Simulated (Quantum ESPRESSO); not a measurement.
# Simulated XPS, UPS and emission spectra of AgI, part 4 of 14

What would valence photoemission of AgI look like, and what sets its shape? Spin–orbit coupling is left out of the bands throughout.

Quantum ESPRESSO 7.5; DFT, LDA, plane waves, ultrasoft GBRV pseudopotentials, scalar-relativistic.

So far, gap on the k-mesh (eV): step 2 (the base run: self-consistent run) 1.05.

The database entry behind the starting cell differs from later determinations by our own check (about 0.3 % short), so it need not match the best structure at ambient conditions.

### 4. Projected DOS and spectra (continued)

The broadened DOS, unweighted empty DOS has structure finer than the step of the table below, so its rows give means over 0.5 eV, whole bins alone (the curve runs from -0.925 to 9.67 eV). Peaks (eV: height): 3.77: 1.76, 6.27: 2.55, 8.97: 2.00.

Broadened DOS, unweighted empty DOS against E, zero at the valence-band maximum; means over each step:

| E (eV) | broadened DOS, unweighted empty DOS (states/eV/cell) |
| --- | --- |
| 0.0 | 0 |
| 0.5 | 2.7e-4 |
| 1.0 | 0.00717 |
| 1.5 | 0.0413 |
| 2.0 | 0.126 |
| 2.5 | 0.406 |
| 3.0 | 0.760 |
| 3.5 | 1.39 |
| 4.0 | 1.47 |
| 4.5 | 1.01 |
| 5.0 | 1.36 |
| 5.5 | 1.44 |
| 6.0 | 2.09 |
| 6.5 | 2.18 |
| 7.0 | 1.44 |
| 7.5 | 1.23 |
| 8.0 | 1.06 |
| 8.5 | 1.43 |
| 9.0 | 1.91 |

Recipe: projected DOS times atomic cross section and asymmetry factor (unpolarised light, 60° from the beam), occupied states only, a Lorentzian width of 0.2 eV growing by 0 eV per eV of binding energy, and a resolution of 0.35 eV. Curves are cut 10 eV under the photon energy, above any shell that the free atom's threshold puts out of reach, or at the lower edge of the window: 11.2 eV at 21.2 eV, 14.7 eV at 100 eV, 14.7 eV at 1486.7 eV and 14.7 eV at 5950 eV. Matrix elements of the solid and inelastic losses aren't modelled, nor non-dipole terms, which matter above 3 keV.

Share of each shell in the spectrum's area (%), by photon energy:

| shell | 21.2 eV | 100 eV | 1486.7 eV | 5950 eV |
| --- | --- | --- | --- | --- |
| I 5s | 0.0 | 10.4 | 6.2 | 21.4 |
| I 5p | 35.6 | 14.0 | 13.9 | 32.4 |
| Ag 5s | 0.0 | 1.3 | 0.7 | 2.2 |
| Ag 4d | 64.1 | 74.1 | 78.9 | 43.3 |

### 5. The base run: bands

The bands are solved at chosen points on the fixed potential.

bands.in reads:

```
&control
  calculation = 'bands'
  prefix = 'pes'
  outdir = './tmp'
  pseudo_dir = './pp'
  verbosity = 'high'
/
&system
  ibrav = 0
  nat = 2
  ntyp = 2
  ecutwfc = 40.0
  ecutrho = 200.0
  occupations = 'smearing'
  nbnd = 21
  smearing = 'fd'
  degauss = 0.00147
/
&electrons
  conv_thr = 1.2e-08
  mixing_beta = 0.5
  electron_maxstep = 120
  diago_full_acc = .true.
/
ATOMIC_SPECIES
I 126.9045 i_lda_v1.uspp.F.UPF
Ag 107.8682 ag_lda_v1.4.uspp.F.UPF
CELL_PARAMETERS angstrom
 0.000000000 3.236500000 3.236500000
 3.236500000 0.000000000 3.236500000
 3.236500000 3.236500000 0.000000000
ATOMIC_POSITIONS crystal
I 0.750000000 0.750000000 0.750000000
Ag 0.000000000 0.000000000 0.000000000
K_POINTS crystal
92
 0.00000000 0.00000000 0.00000000 1
 -0.03333333 -0.03333333 0.00000000 1
 -0.06666667 -0.06666667 0.00000000 1
 -0.10000000 -0.10000000 0.00000000 1
 -0.13333333 -0.13333333 0.00000000 1
 -0.16666667 -0.16666667 0.00000000 1
 ! [... 84 more points ...]
 -0.50000000 -0.48333333 0.01666667 1
 -0.50000000 -0.50000000 0.00000000 1
```

Started as:

```bash
$ OMP_NUM_THREADS=1 mpirun -n 4 pw.x -nk 4 -in bands.in > bands.out
```

Log:

```text
[banner, memory and clock lines left out]
Program PWSCF v.7.5 starts

          URL

     Atomic positions and unit cell read from directory:
     ./tmp/pes.save/

     Message from routine setup:
     using ibrav=0 with symmetry is DISCOURAGED, use correct ibrav instead

     G-vector sticks info

     bravais-lattice index     =            0
     lattice parameter (alat)  =       8.6495  a.u.
     unit-cell volume          =     457.5657 (a.u.)^3
     number of atoms/cell      =            2
     number of atomic types    =            2
     number of electrons       =        26.00
     number of Kohn-Sham states=           21
     kinetic-energy cutoff     =      40.0000  Ry
     charge density cutoff     =     200.0000  Ry
     Exchange-correlation=  SLA  PZ   NOGX NOGC
                           (   1   1   0   0   0   0   0)

     celldm(1)=   8.649470  celldm(2)=   0.000000  celldm(3)=   0.000000
     celldm(4)=   0.000000  celldm(5)=   0.000000  celldm(6)=   0.000000

     crystal axes: (cart. coord. in units of alat)
               a(1) = (   0.000000   0.707107   0.707107 )
               a(2) = (   0.707107   0.000000   0.707107 )
               a(3) = (   0.707107   0.707107   0.000000 )

     reciprocal axes: (cart. coord. in units 2 pi/alat)
               b(1) = ( -0.707107  0.707107  0.707107 )
               b(2) = (  0.707107 -0.707107  0.707107 )
               b(3) = (  0.707107  0.707107 -0.707107 )

     PseudoPot. # 1 for I  read from file:
     ./pp/i_lda_v1.uspp.F.UPF
     Pseudo is Ultrasoft + core correction, Zval =  7.0
     Generated by new atomic code, or converted to UPF format
     Using radial grid of  893 points,  6 beta functions with:
                l(1) =   0
                l(2) =   0
                l(3) =   1
                l(4) =   1
                l(5) =   2
                l(6) =   2
     Q(r) pseudized with  8 coefficients,  rinner =    1.500   1.500   1.500
                                                       1.500   1.500

     PseudoPot. # 2 for Ag read from file:
     ./pp/ag_lda_v1.4.uspp.F.UPF
     Pseudo is Ultrasoft + core correction, Zval = 19.0
     Generated by new atomic code, or converted to UPF format
     Using radial grid of  887 points,  6 beta functions with:
                l(1) =   0
                l(2) =   0
                l(3) =   1
                l(4) =   1
                l(5) =   2
                l(6) =   2
     Q(r) pseudized with  6 coefficients,  rinner =    1.300   1.300   1.300
                                                       1.300   1.300

     atomic species   valence    mass     pseudopotential
     I                 7.00   126.90450     I ( 1.00)
     Ag               19.00   107.86820     Ag( 1.00)

     24 Sym. Ops. (no inversion) found

                                    s                        frac. trans.

      isym =  1     identity

 cryst.   s( 1) = (     1          0          0      )
                  (     0          1          0      )
                  (     0          0          1      )

 cart.    s( 1) = (  1.0000000 -0.0000000  0.0000000 )
                  ( -0.0000000  1.0000000  0.0000000 )
                  ( -0.0000000  0.0000000  1.0000000 )

      isym =  2     180 deg rotation - cart. axis [0,0,1]

 cryst.   s( 2) = (     0          1         -1      )
                  (     1          0         -1      )
                  (     0          0         -1      )

 cart.    s( 2) = ( -1.0000000  0.0000000  0.0000000 )
                  (  0.0000000 -1.0000000  0.0000000 )
                  (  0.0000000 -0.0000000  1.0000000 )

      isym =  3     180 deg rotation - cart. axis [0,1,0]

 cryst.   s( 3) = (     0         -1          1      )
                  (     0         -1          0      )
                  (     1         -1          0      )

 cart.    s( 3) = ( -1.0000000 -0.0000000 -0.0000000 )
                  (  0.0000000  1.0000000 -0.0000000 )
                  (  0.0000000  0.0000000 -1.0000000 )

      isym =  4     180 deg rotation - cart. axis [1,0,0]

 cryst.   s( 4) = (    -1          0          0      )
                  (    -1          0          1      )
                  (    -1          1          0      )

 cart.    s( 4) = (  1.0000000  0.0000000 -0.0000000 )
                  ( -0.0000000 -1.0000000 -0.0000000 )
                  ( -0.0000000 -0.0000000 -1.0000000 )

      isym =  5     120 deg rotation - cart. axis [-1,-1,-1]

 cryst.   s( 5) = (     0          0          1      )
[...]
cart.    s( 5) = (  0.0000000  1.0000000 -0.0000000 )
[...]
isym =  6     120 deg rotation - cart. axis [-1,1,1]

 cryst.   s( 6) = (     1         -1          0      )
[...]
cart.    s( 6) = ( -0.0000000 -1.0000000 -0.0000000 )
[...]
isym =  7     120 deg rotation - cart. axis [1,1,-1]

 cryst.   s( 7) = (    -1          1          0      )
[...]
cart.    s( 7) = ( -0.0000000  1.0000000  0.0000000 )
[...]
isym =  8     120 deg rotation - cart. axis [1,-1,1]

 cryst.   s( 8) = (     0          0         -1      )
[...]
cart.    s( 8) = (  0.0000000 -1.0000000  0.0000000 )
[...]
isym =  9     120 deg rotation - cart. axis [1,1,1]

 cryst.   s( 9) = (     0          1          0      )
[...]
cart.    s( 9) = ( -0.0000000  0.0000000  1.0000000 )
[...]
isym = 10     120 deg rotation - cart. axis [-1,1,-1]

 cryst.   s(10) = (    -1          0          1      )
[...]
cart.    s(10) = (  0.0000000 -0.0000000  1.0000000 )
[...]
isym = 11     120 deg rotation - cart. axis [1,-1,-1]

 cryst.   s(11) = (     1          0         -1      )
[...]
cart.    s(11) = (  0.0000000  0.0000000 -1.0000000 )
[...]
isym = 12     120 deg rotation - cart. axis [-1,-1,1]

 cryst.   s(12) = (     0         -1          0      )
[...]
cart.    s(12) = ( -0.0000000 -0.0000000 -1.0000000 )
[...]
isym = 13     inv. 180 deg rotation - cart. axis [1,1,0]

 cryst.   s(13) = (     1          0         -1      )
[...]
cart.    s(13) = (  0.0000000 -1.0000000  0.0000000 )
[...]
isym = 14     inv. 180 deg rotation - cart. axis [1,-1,0]

 cryst.   s(14) = (     0          1          0      )
[...]
cart.    s(14) = ( -0.0000000  1.0000000  0.0000000 )
[...]
isym = 15     inv.  90 deg rotation - cart. axis [0,0,-1]

[...]
Computing kpt #:     4  of    23 on this pool

     Computing kpt #:     5  of    23 on this pool

     Computing kpt #:     6  of    23 on this pool

     Computing kpt #:     7  of    23 on this pool

     Computing kpt #:     8  of    23 on this pool

     Computing kpt #:     9  of    23 on this pool

     Computing kpt #:    10  of    23 on this pool

     Computing kpt #:    11  of    23 on this pool

     Computing kpt #:    12  of    23 on this pool

     Computing kpt #:    13  of    23 on this pool

     Computing kpt #:    14  of    23 on this pool

     Computing kpt #:    15  of    23 on this pool

     Computing kpt #:    16  of    23 on this pool

     Computing kpt #:    17  of    23 on this pool

     Computing kpt #:    18  of    23 on this pool

     Computing kpt #:    19  of    23 on this pool

     Computing kpt #:    20  of    23 on this pool

     Computing kpt #:    21  of    23 on this pool

     Computing kpt #:    22  of    23 on this pool

     Computing kpt #:    23  of    23 on this pool

     ethr =  4.62E-11,  avg # of iterations = 38.2

     End of band structure calculation

          k = 0.0000 0.0000 0.0000 (  1917 PWs)   bands (ev):

   -85.0654 -48.6436 -48.6436 -48.6436  -7.5601   1.0979   1.0979   1.0979
     2.2607   2.2607   5.4103   5.4103   5.4103   6.4579  11.0355  11.0355
    11.0355  14.0658  15.5730  15.5730  16.2903

          k =-0.0000-0.0000-0.0471 (  1945 PWs)   bands (ev):

   -85.0654 -48.6439 -48.6438 -48.6438  -7.5560   1.0930   1.1015   1.1015
     2.2586   2.2616   5.3215   5.3872   5.3872   6.5643  10.9737  11.0669
    11.0669  14.1552  15.2847  15.5790  16.3230

          k =-0.0000-0.0000-0.0943 (  1953 PWs)   bands (ev):

   -85.0654 -48.6440 -48.6440 -48.6440  -7.5437   1.0786   1.1123   1.1123
     2.2528   2.2644   5.1210   5.3199   5.3199   6.8167  10.8090  11.1596
    11.1596  14.3717  14.8291  15.5970  16.4208

          k = 0.0000 0.0000-0.1414 (  1965 PWs)   bands (ev):

   -85.0654 -48.6442 -48.6440 -48.6440  -7.5238   1.0559   1.1303   1.1303
     2.2437   2.2691   4.8849   5.2136   5.2136   7.1343  10.5831  11.3091
    11.3091  14.1955  14.8833  15.6271  16.5827

          k = 0.0000 0.0000-0.1886 (  1965 PWs)   bands (ev):

   -85.0654 -48.6441 -48.6441 -48.6441  -7.4970   1.0265   1.1555   1.1555
     2.2322   2.2753   4.6438   5.0757   5.0757   7.4788  10.3322  11.5091
    11.5091  13.7459  15.3374  15.6687  16.8071

          k =-0.0000-0.0000-0.2357 (  1960 PWs)   bands (ev):

   -85.0654 -48.6441 -48.6441 -48.6440  -7.4643   0.9923   1.1877   1.1877
     2.2194   2.2829   4.4080   4.9145   4.9145   7.8288  10.0799  11.7529
    11.7529  13.3378  15.7214  15.8730  17.0917

          k = 0.0000 0.0000-0.2828 (  1980 PWs)   bands (ev):

   -85.0654 -48.6443 -48.6443 -48.6442  -7.4270   0.9557   1.2263   1.2263
     2.2068   2.2914   4.1801   4.7381   4.7381   8.1657   9.8404  12.0341
    12.0341  13.0050  15.7845  16.4539  17.4338

          k = 0.0000 0.0000-0.3300 (  1964 PWs)   bands (ev):

   -85.0654 -48.6442 -48.6442 -48.6442  -7.3866   0.9189   1.2712   1.2712
     2.1967   2.3007   3.9610   4.5540   4.5540   8.4692   9.6228  12.3472
    12.3472  12.7678  15.8568  17.0548  17.8300

          k =-0.0000-0.0000-0.3771 (  1972 PWs)   bands (ev):

[...]
12.6873  12.6873  15.9365  17.6337  18.2761

          k =-0.0000-0.0000-0.4243 (  1960 PWs)   bands (ev):

[...]
13.0495  13.0495  16.0212  18.1198  18.7656

          k =-0.0000-0.0000-0.4714 (  1980 PWs)   bands (ev):

[...]
13.4285  13.4285  16.1076  18.4687  19.2549

          k = 0.0000 0.0000-0.5185 (  1972 PWs)   bands (ev):

[...]
13.8165  13.8165  16.1910  18.6399  18.8940

          k = 0.0000 0.0000-0.5657 (  1968 PWs)   bands (ev):

[...]
14.2001  14.2001  16.2660  18.3530  18.3530

          k = 0.0000 0.0000-0.6128 (  1976 PWs)   bands (ev):

[...]
14.5535  14.5535  16.3263  17.8838  17.8838

          k =-0.0000-0.0000-0.6600 (  1968 PWs)   bands (ev):

[...]
14.8250  14.8250  16.3655  17.5423  17.5423

          k = 0.0000 0.0000-0.7071 (  1964 PWs)   bands (ev):

[...]
14.9324  14.9324  16.3792  17.4116  17.4116

          k = 0.0118 0.0118-0.7071 (  1964 PWs)   bands (ev):

[...]
k = 0.0236 0.0236-0.7071 (  1964 PWs)   bands (ev):

[...]
k = 0.0354 0.0354-0.7071 (  1962 PWs)   bands (ev):

[...]
k = 0.0471 0.0471-0.7071 (  1972 PWs)   bands (ev):

[...]
k = 0.0589 0.0589-0.7071 (  1970 PWs)   bands (ev):

[...]
k = 0.0707 0.0707-0.7071 (  1964 PWs)   bands (ev):

[...]
k = 0.0825 0.0825-0.7071 (  1968 PWs)   bands (ev):

[...]
k = 0.0943 0.0943-0.7071 (  1948 PWs)   bands (ev):

[...]
k = 0.5303-0.0000-0.5303 (  1938 PWs)   bands (ev):

[...]
k = 0.4950-0.0000-0.4950 (  1947 PWs)   bands (ev):

[...]
k = 0.3889-0.0000-0.3889 (  1947 PWs)   bands (ev):

[...]
k = 0.3182-0.0000-0.3182 (  1949 PWs)   bands (ev):

[...]
k = 0.2828-0.0000-0.2828 (  1953 PWs)   bands (ev):

[...]
k = 0.2475-0.0000-0.2475 (  1957 PWs)   bands (ev):

[...]
k = 0.1414-0.0000-0.1414 (  1953 PWs)   bands (ev):

[...]
k = 0.0707-0.0000-0.0707 (  1947 PWs)   bands (ev):

[...]
k = 0.0354-0.0000-0.0354 (  1941 PWs)   bands (ev):

[...]
k = 0.0000 0.0000 0.0000 (  1917 PWs)   bands (ev):

[...]
k = 0.3300-0.0000-0.7071 (  1950 PWs)   bands (ev):

[...]
k = 0.2828-0.0000-0.7071 (  1944 PWs)   bands (ev):

[...]
k = 0.2593-0.0000-0.7071 (  1940 PWs)   bands (ev):

[...]
k = 0.2357-0.0000-0.7071 (  1940 PWs)   bands (ev):

[...]
k = 0.2121-0.0000-0.7071 (  1952 PWs)   bands (ev):

[...]
k = 0.1886-0.0000-0.7071 (  1950 PWs)   bands (ev):

[...]
k = 0.1650 0.0000-0.7071 (  1956 PWs)   bands (ev):

[...]
13.4101  15.1022  16.8944  17.2181  17.3078

          k = 0.1414 0.0000-0.7071 (  1956 PWs)   bands (ev):

[...]
13.7001  15.0675  16.8255  17.2649  17.3125

          k = 0.1179 0.0000-0.7071 (  1952 PWs)   bands (ev):

[...]
13.9855  15.0337  16.7489  17.3072  17.3217

          k = 0.0943 0.0000-0.7071 (  1964 PWs)   bands (ev):

[...]
14.2597  15.0020  16.6641  17.3363  17.3436

          k = 0.0707 0.0000-0.7071 (  1970 PWs)   bands (ev):

   -85.0653 -48.6444 -48.6444 -48.6443  -7.1601   0.7934   1.6018   1.6113
     2.3440   2.3899   2.6839   3.5329   3.5872   8.8862   9.1702  13.5620
    14.5123  14.9740  16.5725  17.3565  17.3729

          k = 0.0471 0.0000-0.7071 (  1966 PWs)   bands (ev):

   -85.0653 -48.6443 -48.6443 -48.6443  -7.1601   0.7813   1.6075   1.6117
     2.3479   2.3819   2.7047   3.5512   3.5760   8.8318   9.1309  13.6314
    14.7266  14.9518  16.4813  17.3804  17.3943

          k = 0.0236 0.0000-0.7071 (  1964 PWs)   bands (ev):

   -85.0653 -48.6443 -48.6443 -48.6443  -7.1602   0.7740   1.6109   1.6119
     2.3502   2.3770   2.7181   3.5624   3.5687   8.7989   9.1070  13.6749
    14.8770  14.9374  16.4083  17.4022  17.4073

          k = 0.0000 0.0000-0.7071 (  1964 PWs)   bands (ev):

   -85.0653 -48.6443 -48.6443 -48.6443  -7.1602   0.7716   1.6120   1.6120
     2.3509   2.3753   2.7227   3.5662   3.5662   8.7878   9.0990  13.6898
    14.9324  14.9324  16.3792  17.4116  17.4116

     XML data file, pseudopotentials, collected wavefunctions

                                        0.00s GPU  (    1048 calls)
```

The job ended after 11 s (4 MPI ranks of Intel Xeon Platinum 8488C (Sapphire Rapids), shared host).

This step gave:

```yaml
gap_on_the_path: 1.048 eV
least_direct_gap_on_the_path: 1.048 eV
valence_top_on_path: 5.00e-4 eV
```

The electronic bands at the labelled points (eV, zero at the valence-band maximum; v1 is the highest filled band, c1 the lowest empty one):

| point | v4 | v3 | v2 | v1 | c1 | c2 | c3 | c4 |
| --- | --- | --- | --- | --- | --- | --- | --- | --- |
| Γ | -3.15 | 0.00 | 0.00 | 0.00 | 1.05 | 5.63 | 5.63 | 5.63 |
| 0.47 of the way | -3.11 | -1.45 | -0.86 | -0.86 | 3.06 | 4.21 | 6.94 | 6.94 |
| X | -3.03 | -2.69 | -1.84 | -1.84 | 3.38 | 3.69 | 8.28 | 9.52 |
| 0.53 of the way | -2.99 | -2.83 | -1.97 | -1.73 | 3.58 | 4.05 | 7.91 | 8.81 |
| U | -3.12 | -2.87 | -2.08 | -1.47 | 3.75 | 4.85 | 7.49 | 7.97 |
| jump to K | -3.12 | -2.87 | -2.08 | -1.47 | 3.75 | 4.85 | 7.49 | 7.97 |
| 0.53 of the way | -3.12 | -1.82 | -1.07 | -0.35 | 2.96 | 5.26 | 6.01 | 6.21 |
| Γ | -3.15 | 0.00 | 0.00 | 0.00 | 1.05 | 5.63 | 5.63 | 5.63 |
| 0.47 of the way | -3.15 | -1.65 | -0.34 | -0.34 | 2.32 | 5.46 | 6.07 | 6.07 |
| L | -3.12 | -3.00 | -0.75 | -0.75 | 2.54 | 6.12 | 6.12 | 6.97 |
| 0.47 of the way | -3.11 | -2.92 | -1.54 | -1.09 | 3.61 | 5.29 | 6.41 | 7.34 |
| W | -2.93 | -2.83 | -2.23 | -1.69 | 4.65 | 5.04 | 6.22 | 6.89 |
| 0.53 of the way | -2.96 | -2.84 | -2.00 | -1.76 | 3.89 | 4.05 | 7.69 | 8.00 |
| X | -3.03 | -2.69 | -1.84 | -1.84 | 3.38 | 3.69 | 8.28 | 9.52 |

At this level the gap is 1.05 eV on the path.

The path shows a direct gap of 1.05 eV (valence top at Γ, conduction bottom at Γ).

(Part 4 of 14 ends here.)

[Logs are printed without paths, hosts, clocks, repeated set-up lines and the standing remarks that a program may print on its own settings, such as how far it seeks lower states.]

[Hosts, paths, dates, database ids (printed as entryN), source tags and the programs' standing remarks are cut or masked in the printed files.]

[Maps of the electrostatic potential energy from the unnamed code leave out the sawtooth potential of an applied field or a dipole correction, so their vacuum need not be flat; work functions include it.]

[Peak lists hold at most the 14 tallest peaks of each spectrum; further lines can be left out.]
